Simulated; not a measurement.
## AlIn2N3 (Cmc2_1): G0W0 levels on several kinds of atomic data

Wanted: the error that frozen cores and pseudisation leave in GW for AlIn2N3 (Cmc2_1).

Main program and level: unnamed code; G0W0 on PBE, plane waves, several kinds of atomic data.

### Step 1. Starting point

It takes space group Cmc2_1 (No. 36, orthorhombic). Conventional cell: a = 10.296 Å, b = 5.926 Å, c = 5.500 Å, α = 90.00°, β = 90.00°, γ = 90.00°. Al has 4 N at 1.90 to 1.92 Å nearest. In has 4 N at 2.18 to 2.20 Å nearest. Nearest to N lie 1 Al at 1.90 Å and 3 In at 2.18 to 2.20 Å. Nearest to N lie 2 Al at 1.91 to 1.92 Å and 2 In at 2.19 Å. Farther neighbours and most contacts between anions are not listed.

Structure file:

```xyz
12
Lattice="5.1481 -2.9629 0.0000 5.1481 2.9629 0.0000 0.0000 0.0000 5.5000" Properties=species:S:1:pos:R:3 pbc="T T T"
Al    5.1481    0.9408    5.4407
Al    5.1481   -0.9408    2.6907
In    6.8146   -1.9344    5.4292
In    3.4816   -1.9344    5.4292
In    3.4816    1.9344    2.6792
In    6.8146    1.9344    2.6792
N     6.7019   -1.8841    2.1210
N     3.5943   -1.8841    2.1210
N     3.5943    1.8841    4.8710
N     6.7019    1.8841    4.8710
N     5.1481    0.7784    1.8550
N     5.1481   -0.7784    4.6050
```

The cell and positions are those that the Materials Project relaxed with its own functionals (PBE, PBE+U or r2SCAN), kept fixed.

### Step 2. PAW set soft_1 data

Now the one-shot GW correction: screening in the RPA, then the self-energy of the levels asked for. This step takes PAW set soft_1 files.

This step: G0W0 on PBE, plane waves, PAW; PAW set soft_1.

File input.yaml:

```yaml
crystal:
  lattice:
    - [5.1481021059, -2.9628729689, 0.0]
    - [5.1481021059, 2.9628729689, 0.0]
    - [0.0, 0.0, 5.500038]
  atoms:
    - { symbol: Al, position: [0.341243, 0.658757, 0.989218] }
    - { symbol: Al, position: [0.658757, 0.341243, 0.489218] }
    - { symbol: In, position: [0.988295, 0.335413, 0.987121] }
    - { symbol: In, position: [0.664587, 0.011705, 0.987121] }
    - { symbol: In, position: [0.011705, 0.664587, 0.487121] }
    - { symbol: In, position: [0.335413, 0.988295, 0.487121] }
    - { symbol: "N", position: [0.968855, 0.332959, 0.385637] }
    - { symbol: "N", position: [0.667041, 0.031145, 0.385637] }
    - { symbol: "N", position: [0.031145, 0.667041, 0.885637] }
    - { symbol: "N", position: [0.332959, 0.968855, 0.885637] }
    - { symbol: "N", position: [0.368643, 0.631357, 0.337266] }
    - { symbol: "N", position: [0.631357, 0.368643, 0.837266] }
kpoints:
  mp_grid: { grid: [3, 3, 2] }
hamiltonian:
  xc: pbe
  pseudopotentials: { kind: paw, paw: { folder: soft_1 } }
scf:
  occupations: { method: fixed }
gw:
  n_empty_bands: 699
  ecut_chi: 150.0
  qp_bands: [v6, c3]
  qp_kpoints: [[0, 0, 0]]
  screening: { model: contour_deformation }
```

Launch:

```
> dft run input.yaml --threads 2 --pin off --max-ram 92160MiB --backend cuda --events-out ev --progress --plain --runs-dir out --devices 1 --max-vram 13GiB
```

Numbers of over 12 decimals in the logs are rounded to 6 here.

Output:

```text
GPUs: using 1 of 1 available (devices: 1).
Engine: dft, x86_64-unknown-linux-gnu
Pseudopotentials: kind: paw
Pseudopotential: Al, paw, valence charge 3, recommended cutoff 420 eV (normal), soft_1/Al.paw
Pseudopotential: In, paw, valence charge 13, recommended cutoff 420 eV (normal), soft_1/In.paw
Pseudopotential: N, paw, valence charge 5, recommended cutoff 420 eV (normal), soft_1/N.paw
Functional definition: PBE
  parameter kappa = 0.804
  parameter beta = 0.066725
  exchange = pbe_x(kappa = kappa, mu = beta*pi^2/3)
  correlation = pbe_c(beta = beta)
device memory: the entry about to start is reckoned to put 2.1 GiB on a device that reports 64.0 GiB free (of which the cap on the GPU budget leaves the run 13.0 GiB)
GPU FFT provider: cuFFT
GPU libraries: cuBLAS 13.8.2, cuFFT 12.4.0, cuSOLVER 12.3.4
Crystal: 12 atoms, lattice volume = 167.786 Å³
Basis set: ecut = 420 eV, 3247 PW (Γ)
Bands: 56, of which v1, the nominal top of the filled ones, is band 44 counted from 1 (43 counted from 0)
Symmetry: 4 space group operations
Space group: Cmc21 (ITA 36), of the structure as read, at distance tolerance 5.5e-5 Å
k-points: 8 of 18
Non-local potential: Al, projectors of the file, l = 0: 2, l = 1: 2, l = 2: 1
Non-local potential: In, projectors of the file, l = 0: 2, l = 1: 2, l = 2: 2, l = 3: 1
Non-local potential: N, projectors of the file, l = 0: 2, l = 1: 2, l = 2: 1
PAW form: soft (Blöchl's): semilocal exchange-correlation on the pseudo side does not see the compensation charge
PAW one-centre angular grid: Al, 110 points (default); XC on 64 Gauss nodes
PAW one-centre angular grid: In, 590 points (default); XC on 64 Gauss nodes
PAW one-centre angular grid: N, 110 points (default); XC on 64 Gauss nodes
Initial density: superposition of atomic densities (chi_scale 0.1, normalization cell, long waves kept (reshape's long-wave potential 0.07 eV rms))
Initial wavefunctions: pseudopotential atomic-orbital guess
GPU buffer pool allocated for 64000 grid points (all kernels)
GPU transforms: local potential and band sums: pruned to the plane-wave sphere, on 40×40×40
Functional: x = pbe(κ = 0.804, μ = 0.219515), c = pbe(β = 0.066725)
SCF iter   1: F=—  HF=-25779.365344 eV  |F-HF|=—  |Δ(HF+E_count)|=         —  Δρ=8.78e-2  dr2=1.66e1  ethr=3.10e-3  ⟨swp⟩=5.0  Hψ=1446  notcnv=0  defer=71
preconditioner: auto → Resta (q_TF=auto, 2.450 Å⁻¹)  ε∞=4.3  [insulator: Δε(μ)=1.770 eV  Ē_g=14.854 eV  n_scr=46 (ndim 8)  ℏωp=26.9 eV  f_vac=0.000  ε∞_Penn≈4.3]
SCF iter   2: F=—  HF=-25775.316926 eV  |F-HF|=—  |Δ(HF+E_count)|=    4.05e0  Δρ=3.78e-2  dr2=1.37e0  ethr=3.10e-3  ⟨swp⟩=3.0  Hψ=943  notcnv=0  defer=78
SCF iter   3: F=—  HF=-25775.094413 eV  |F-HF|=—  |Δ(HF+E_count)|=   2.23e-1  Δρ=1.78e-2  dr2=4.17e-1  ethr=1.56e-3  ⟨swp⟩=2.0  Hψ=428  notcnv=0  defer=76
SCF iter   4: F=—  HF=-25775.046140 eV  |F-HF|=—  |Δ(HF+E_count)|=   4.83e-2  Δρ=2.15e-3  dr2=9.32e-3  ethr=4.74e-4  ⟨swp⟩=2.6  Hψ=566  notcnv=0  defer=80
SCF iter   5: F=—  HF=-25775.051105 eV  |F-HF|=—  |Δ(HF+E_count)|=   4.97e-3  Δρ=1.16e-3  dr2=2.16e-3  ethr=1.06e-5  ⟨swp⟩=2.0  Hψ=744  notcnv=0  defer=80
SCF iter   6: F=—  HF=-25775.052494 eV  |F-HF|=—  |Δ(HF+E_count)|=   1.39e-3  Δρ=8.53e-4  dr2=1.41e-3  ethr=2.45e-6  ⟨swp⟩=2.0  Hψ=677  notcnv=0  defer=80
SCF iter   7: F=—  HF=-25775.052331 eV  |F-HF|=—  |Δ(HF+E_count)|=   1.63e-4  Δρ=1.47e-4  dr2=4.02e-5  ethr=1.60e-6  ⟨swp⟩=2.0  Hψ=567  notcnv=0  defer=79
SCF iter   8: F=—  HF=-25775.052382 eV  |F-HF|=—  |Δ(HF+E_count)|=   5.10e-5  Δρ=2.92e-5  dr2=1.07e-6  ethr=4.56e-8  ⟨swp⟩=2.0  Hψ=675  notcnv=0  defer=45
SCF iter   9: F=-25775.052383 eV  HF=-25775.052383 eV  |F-HF|=4.35e-8  |Δ(HF+E_count)|=   1.34e-6  Δρ=4.76e-6  dr2=3.66e-8  ethr=1.14e-10  ⟨swp⟩=9.8  Hψ=2127  notcnv=0
SCF 1 converged in 9 iterations: F = -25775.052383 eV  dr2 = 3.66e-8
[...]
device memory: the entry about to start is reckoned to put 2.6 GiB on a device that reports 64.0 GiB free (of which the cap on the GPU budget leaves the run 13.0 GiB)
NSCF: frozen V_eff on 8 k-points
[...]
device memory: the entry about to start is reckoned to put 6.7 GiB on a device that reports 64.0 GiB free (of which the cap on the GPU budget leaves the run 13.0 GiB)
NSCF: frozen V_eff on 8 k-points
G₀W₀ screening: q 1/8
[... further progress lines ...]
device memory: the entry about to start is reckoned to put 0.9 GiB on a device that reports 63.9 GiB free (of which the cap on the GPU budget leaves the run 13.0 GiB)
NSCF: frozen V_eff on 1 k-points
device memory: the entry about to start is reckoned to put 0.9 GiB on a device that reports 63.9 GiB free (of which the cap on the GPU budget leaves the run 13.0 GiB)
NSCF: frozen V_eff on 1 k-points
device memory: the entry about to start is reckoned to put 0.9 GiB on a device that reports 63.9 GiB free (of which the cap on the GPU budget leaves the run 13.0 GiB)
NSCF: frozen V_eff on 1 k-points
device memory: the entry about to start is reckoned to put 0.9 GiB on a device that reports 63.9 GiB free (of which the cap on the GPU budget leaves the run 13.0 GiB)
NSCF: frozen V_eff on 1 k-points
device memory: the entry about to start is reckoned to put 0.9 GiB on a device that reports 63.9 GiB free (of which the cap on the GPU budget leaves the run 13.0 GiB)
NSCF: frozen V_eff on 1 k-points
device memory: the entry about to start is reckoned to put 0.9 GiB on a device that reports 63.9 GiB free (of which the cap on the GPU budget leaves the run 13.0 GiB)
NSCF: frozen V_eff on 1 k-points
SCF converged after 9 iterations
Free energy (F): -25775.052383 eV
Harris-Foulkes:  -25775.052383 eV  (|F-HF|=4.35e-8)
Internal energy: -25775.052383 eV  (E = F + TS)
E sigma→0 (E₀):  -25775.052383 eV
Fermi energy:    8.626696 eV
--- Per-component energies (eV) ---
  E_band       = 1.392991
  E_kinetic    = 1693.921397
  E_local      = -5478.931099  (includes V_loc(G=0)·N_el)
  E_nonlocal   = 1542.926057
  E_hartree    = 2179.045279
  E_xc         = -1000.224384
  E_vxc        = -864.059440  (∫ρ·V_xc dr)
  E_paw        = -18553.973756  (= ΣΔE_a)
  E_vpaw       = -1250.561531  (= ΣTr[D̂ρ^β])
  E_aug_tail   = 0.005416  (compensation charges beyond the density's cutoff)
  E_ewald      = -6157.821293
  E_smearing   = -0.000000  (= −TS)
  E_closure    = 0.000000  (closes the sum)
  Σ components = -25775.052383   (vs F -25775.052383, Δ=0.00e0)
--- Band table (eV; the first three rows and the last of 8) ---
  k-point 0: bands = [... 40 lower, 8.0415, 8.5809, 8.6145, 8.6267, 9.5057, 12.0490, 13.6036, 13.9625, ... 8 higher]
  k-point 1: bands = [... 40 lower, 8.3054, 8.3054, 8.3982, 8.3982, 11.7696, 11.7696, 14.4676, 14.4676, ... 8 higher]
  k-point 2: bands = [... 40 lower, 7.5212, 7.8800, 8.2968, 8.3259, 11.2442, 13.0118, 13.1732, 13.8129, ... 8 higher]
  k-point 7: bands = [... 40 lower, 7.6280, 7.6280, 7.9289, 7.9289, 12.6310, 12.6310, 12.7848, 12.7848, ... 8 higher]
--- G₀W₀: contour deformation, 7 samples at zero and on the imaginary axis and 1 off it, 18 q-points, 699 empty bands' worth ---
  eigenvalues of the whole cell's RPA ε∞ on this k-mesh (on a slab, of 1 + 4πα/V) = 14.0882, 14.4728, 14.8089; static W/v taken at q = 0 is 0.069581
  bands read: the sum over 743 bands ends inside a degenerate multiplet in 4 slots, whose members it reads at an even weight; the widest, k=1: bands 743 to 744 (counted from 1) at 1/2 each
    ik  band        ε_KS         Σx   Σc(E_QP)       V_xc       Z   E_QP_lin       E_QP  E_QP is
     0    39      6.6596   -20.7745     3.7335   -16.4872  0.6816     6.0758     6.1058  root
     0    40      8.0263   -21.4382     3.1238   -17.8606  0.6987     7.5559     7.5725  root
     0    41      8.0415   -21.3599     3.0914   -17.8186  0.6988     7.5753     7.5916  root
     0    42      8.5809   -21.7508     3.1306   -18.2087  0.6985     8.1564     8.1694  root
     0    43      8.6145   -21.7261     2.9429   -18.3923  0.7008     8.2121     8.2235  root
     0    44      8.6267   -21.9303     2.9617   -18.5828  0.7005     8.2299     8.2409  root
     0    45      9.5057   -11.1901    -3.3393   -14.7419  0.7371     9.7209     9.7183  root
     0    46     12.0490    -9.8468    -4.4245   -14.5901  0.7436    12.3750    12.3678  root
     0    47     13.6036    -7.3595    -4.4205   -11.9269  0.7456    13.7519    13.7505  root
```

Wall time 13 s (1 × NVIDIA H100 80GB HBM3 (shared by 6 runs) with 2 threads of AMD EPYC 7R13 (Zen 3), shared host); peak memory 1.7 GiB.

Reading the cycles: dr2 is the Hartree energy of the density residual (eV), the measure of convergence; HF is the Harris–Foulkes estimate of the energy, which meets the free energy F at convergence.

Numbers from this step:

- bands summed: 743
- RPA ε∞ on this mesh (eigenvalues): 14.09, 14.47, 14.81
- plane waves in the screening matrix: 689
- q-points in the mesh: 18
- least direct G0W0 gap on the computed points: 1.477 eV

### Step 3. Hard PAW data

This step: G0W0 on PBE, plane waves, PAW.

input.yaml: that of step 2 with these lines changed.

```diff
@@ -22,3 +22,3 @@
   xc: pbe
-  pseudopotentials: { kind: paw, paw: { folder: soft_1 } }
+  pseudopotentials: { kind: paw, source: dft }
 scf:
```

Output:

```text
GPUs: using 1 of 1 available (devices: 1).
[...]
GPU FFT provider: cuFFT
GPU libraries: cuBLAS 13.8.2, cuFFT 12.4.0, cuSOLVER 12.3.4
Crystal: 12 atoms, lattice volume = 167.786 Å³
Basis set: ecut = 900 eV, 10301 PW (Γ)
Bands: 82, of which v1, the nominal top of the filled ones, is band 68 counted from 1 (67 counted from 0)
[... 1 set-up line left out ...]
[...]
k-points: 8 of 18
[...]
GPU buffer pool allocated for 194400 grid points (all kernels)
[...]
SCF iter   1: F=—  HF=-43042.890967 eV  |F-HF|=—  |Δ(HF+E_count)|=         —  Δρ=8.60e-2  dr2=1.49e1  ethr=3.10e-3  ⟨swp⟩=5.0  Hψ=1994  notcnv=0  defer=93
[...]
SCF iter   9: F=-43039.422694 eV  HF=-43039.422694 eV  |F-HF|=6.54e-8  |Δ(HF+E_count)|=   3.34e-6  Δρ=7.32e-6  dr2=8.64e-8  ethr=7.35e-11  ⟨swp⟩=10.8  Hψ=3203  notcnv=0
SCF 1 converged in 9 iterations: F = -43039.422694 eV  dr2 = 8.64e-8
[...]
NSCF: frozen V_eff on 8 k-points
[...]
G₀W₀ screening: q 1/8
[... further progress lines ...]
[...]
SCF converged after 9 iterations
Free energy (F): -43039.422694 eV
[...]
Internal energy: -43039.422694 eV  (E = F + TS)
E sigma→0 (E₀):  -43039.422694 eV
Fermi energy:    10.203540 eV
[...]
--- Band table (eV; the first three rows and the last of 8) ---
  k-point 0: bands = [... 64 lower, 9.6176, 10.1584, 10.1915, 10.2035, 11.0893, 13.6280, 15.1817, 15.5390, ... 10 higher]
  k-point 1: bands = [... 64 lower, 9.8818, 9.8818, 9.9743, 9.9743, 13.3507, 13.3507, 16.0473, 16.0473, ... 10 higher]
  k-point 2: bands = [... 64 lower, 9.0974, 9.4559, 9.8735, 9.9030, 12.8261, 14.5921, 14.7521, 15.3917, ... 10 higher]
  k-point 7: bands = [... 64 lower, 9.2044, 9.2044, 9.5049, 9.5049, 14.2102, 14.2102, 14.3643, 14.3643, ... 10 higher]
[...]
0    63      8.2343   -20.7883     3.7305   -16.5058  0.6829     7.6531     7.6824  root
     0    64      9.6022   -21.4433     3.1230   -17.8696  0.6998     9.1354     9.1515  root
     0    65      9.6176   -21.3629     3.0915   -17.8250  0.6998     9.1554     9.1711  root
     0    66     10.1584   -21.7522     3.1264   -18.2156  0.6995     9.7354     9.7481  root
     0    67     10.1915   -21.7270     2.9412   -18.3992  0.7018     9.7939     9.8048  root
     0    68     10.2035   -21.9301     2.9609   -18.5890  0.7016     9.8128     9.8233  root
     0    69     11.0893   -11.1706    -3.3423   -14.7238  0.7382    11.3029    11.3003  root
     0    70     13.6280    -9.8342    -4.4131   -14.5822  0.7446    13.9707    13.9628  root
     0    71     15.1817    -7.3520    -4.4204   -11.9267  0.7466    15.3375    15.3360  root
```

It took 28 s on 1 × NVIDIA H100 80GB HBM3 (shared by 6 runs) with 2 threads; peak memory 2.8 GiB; 48 s of CPU time.

This step gave:

```yaml
bands_summed: 767
rpa_eps_infinity_on_this_mesh_eigenvalues: 13.95, 14.30, 14.63
plane_waves_in_the_screening_matrix: 689
q_points_in_the_mesh: 18
least_direct_g0w0_gap_on_the_computed_points: 1.477 eV
```

### Step 4. Norm-conserving data

This step: G0W0 on PBE, plane waves, norm-conserving pseudopotentials.

input.yaml: that of step 3 with these lines changed.

```diff
@@ -22,3 +22,3 @@
   xc: pbe
-  pseudopotentials: { kind: paw, source: dft }
+  pseudopotentials: { kind: nc }
 scf:
```

Output:

```text
GPUs: using 1 of 1 available (devices: 1).
[...]
GPU FFT provider: cuFFT
GPU libraries: cuBLAS 13.8.2, cuFFT 12.4.0, cuSOLVER 12.3.4
Crystal: 12 atoms, lattice volume = 167.786 Å³
Basis set: ecut = 1240 eV, 16635 PW (Γ)
Bands: 56, of which v1, the nominal top of the filled ones, is band 44 counted from 1 (43 counted from 0)
[... 1 set-up line left out ...]
[...]
k-points: 8 of 18
[...]
0    42      8.7207   -21.7543     3.1153   -18.2086  0.6986     8.2758     8.2903  root
     0    43      8.7535   -21.7289     2.9261   -18.3902  0.7009     8.3279     8.3408  root
     0    44      8.7654   -21.9319     2.9436   -18.5788  0.7006     8.3433     8.3559  root
     0    45      9.6465   -11.1797    -3.3287   -14.7393  0.7374     9.8807     9.8775  root
     0    46     12.1839    -9.8449    -4.4077   -14.6030  0.7439    12.5431    12.5343  root
     0    47     13.7410    -7.3480    -4.4341   -11.9246  0.7458    13.8847    13.8835  root
[key lines of the parts left out:]
SCF converged after 10 iterations
Free energy (F): -9336.721724 eV
Fermi energy:    8.765397 eV
```

Wall time 21 s (1 × NVIDIA H100 80GB HBM3 (shared by 6 runs) with 2 threads); peak memory 3.6 GiB.

Numbers from this step:

```yaml
bands_summed: 743
rpa_eps_infinity_on_this_mesh_eigenvalues: 14.10, 14.46, 14.78
plane_waves_in_the_screening_matrix: 689
least_direct_g0w0_gap_on_the_computed_points: 1.522 eV
```

### Step 5. All-electron data

This step: G0W0 on PBE, plane waves, all-electron datasets made for the crystal.

input.yaml: that of step 4 with these lines changed.

```diff
@@ -22,3 +22,3 @@
   xc: pbe
-  pseudopotentials: { kind: nc }
+  pseudopotentials: { kind: all_electron }
 scf:
```

Output:

```text
GPUs: using 1 of 1 available (devices: 1).
[...]
GPU FFT provider: cuFFT
GPU libraries: cuBLAS 13.8.2, cuFFT 12.4.0, cuSOLVER 12.3.4
Crystal: 12 atoms, lattice volume = 167.786 Å³
Basis set: ecut = 2805 eV, 56607 PW (Γ), exchange–correlation on 216×216×192 points (8 copies of the dense FFT grid, shifted against one another)
Bands: 159, of which v1, the nominal top of the filled ones, is band 132 counted from 1 (131 counted from 0)
[...]
0   130     13.5667   -21.7473     3.1229   -18.2111  0.6998    13.1402    13.1534  root
     0   131     13.5998   -21.7215     2.9378   -18.3939  0.7021    13.1987    13.2100  root
     0   132     13.6119   -21.9242     2.9576   -18.5832  0.7018    13.2176    13.2285  root
     0   133     14.4986   -11.1758    -3.3489   -14.7298  0.7384    14.7062    14.7037  root
     0   134     17.0368    -9.8424    -4.4190   -14.5917  0.7448    17.3748    17.3670  root
     0   135     18.5897    -7.3481    -4.4243   -11.9233  0.7468    18.7421    18.7406  root
[key lines of the parts left out:]
SCF converged after 10 iterations
Free energy (F): -662344.103597 eV
Fermi energy:    13.611913 eV
```

Wall time 1.7 min (1 × NVIDIA H100 80GB HBM3 (shared by 6 runs) with 2 threads); peak memory 11 GiB; 2.5 min of CPU time.

Numbers from this step:

| Quantity | Value |
| --- | --- |
| bands summed | 831 |
| RPA ε∞ on this mesh (eigenvalues) | 13.93, 14.28, 14.60 |
| plane waves in the screening matrix | 689 |
| least direct G0W0 gap on the computed points | 1.475 eV |

### Step 6. The levels at Γ

PBE levels at Γ, in eV from the top filled level at Γ, which need not be the valence top:

```csv
band,PAW set soft_1,hard PAW,norm-conserving,all-electron
v6,-1.967,-1.969,-1.972,-1.969
v5,-0.600,-0.601,-0.602,-0.601
v4,-0.585,-0.586,-0.588,-0.586
v3,-0.046,-0.045,-0.045,-0.045
v2,-0.012,-0.012,-0.012,-0.012
v1,0.000,0.000,0.000,0.000
c1,0.879,0.886,0.881,0.887
c2,3.422,3.425,3.418,3.425
c3,4.977,4.978,4.976,4.978
```

G0W0 levels at Γ, in eV from the top filled level at Γ, which need not be the valence top:

```
band  PAW set soft_1  hard PAW  norm-conserving  all-electron
  v6          -2.135    -2.141           -2.129        -2.140
  v5          -0.668    -0.672           -0.665        -0.671
  v4          -0.649    -0.652           -0.648        -0.651
  v3          -0.072    -0.075           -0.066        -0.075
  v2          -0.017    -0.018           -0.015        -0.018
  v1           0.000     0.000            0.000         0.000
  c1           1.477     1.477            1.522         1.475
  c2           4.127     4.139            4.178         4.139
  c3           5.510     5.513            5.528         5.512
```

Times are wall times on 1 × NVIDIA H100 80GB HBM3 (shared by 6 runs) with 2 threads of AMD EPYC 7R13 (Zen 3), shared host, good to a factor of about two.

```csv
data,cutoff (eV),plane waves,electrons,time,host memory (GiB)
PAW set soft_1,420,3247,88.0,13 s,1.7
hard PAW,900,10301,136.0,28 s,2.8
norm-conserving,1240,16635,88.0,21 s,3.6
all-electron,2805,56607,264.0,1.7 min,11
```

### Step 7. What came out

```
PAW set soft_1  : direct gap at Γ 1.48 eV (start 0.88 eV)
hard PAW        : direct gap at Γ 1.48 eV (start 0.89 eV)
norm-conserving : direct gap at Γ 1.52 eV (start 0.88 eV)
all-electron    : direct gap at Γ 1.48 eV (start 0.89 eV)
settings        : 3×3×2 mesh, 699 empty bands, screening to 150 eV
```

**Reading.** Against the all-electron run, the direct G0W0 gap at Γ differs by +0.002 eV (PAW set soft_1), +0.002 eV (hard PAW) and +0.05 eV (norm-conserving), and the starting gap by −0.01, −0.001 and −0.01 eV. The largest difference in any level is +0.05 eV, for c1 on norm-conserving data. All runs share mesh, empty bands and screening cutoff, which are modest; harder data converge more slowly in bands, so part of the differences is basis error. The many-body steps are scalar-relativistic: spin-orbit coupling is not in them.

[Paths, hosts, dates, memory and timing lines, banners, echoed tables and standing remarks are left out of the program output.]

[Logs are printed without paths, hosts, clocks, repeated set-up lines and the standing remarks that a program may print on its own settings, such as how far it seeks lower states.]

[Runs of the session that timed out or met a known fault of the program may be left out.]

[Cells called generated may have been cut or substituted from an entry of the Crystallography Open Database or the Materials Project.]

[Hosts, paths, dates, database ids (printed as entryN), source tags and the programs' standing remarks are cut or masked in the printed files.]
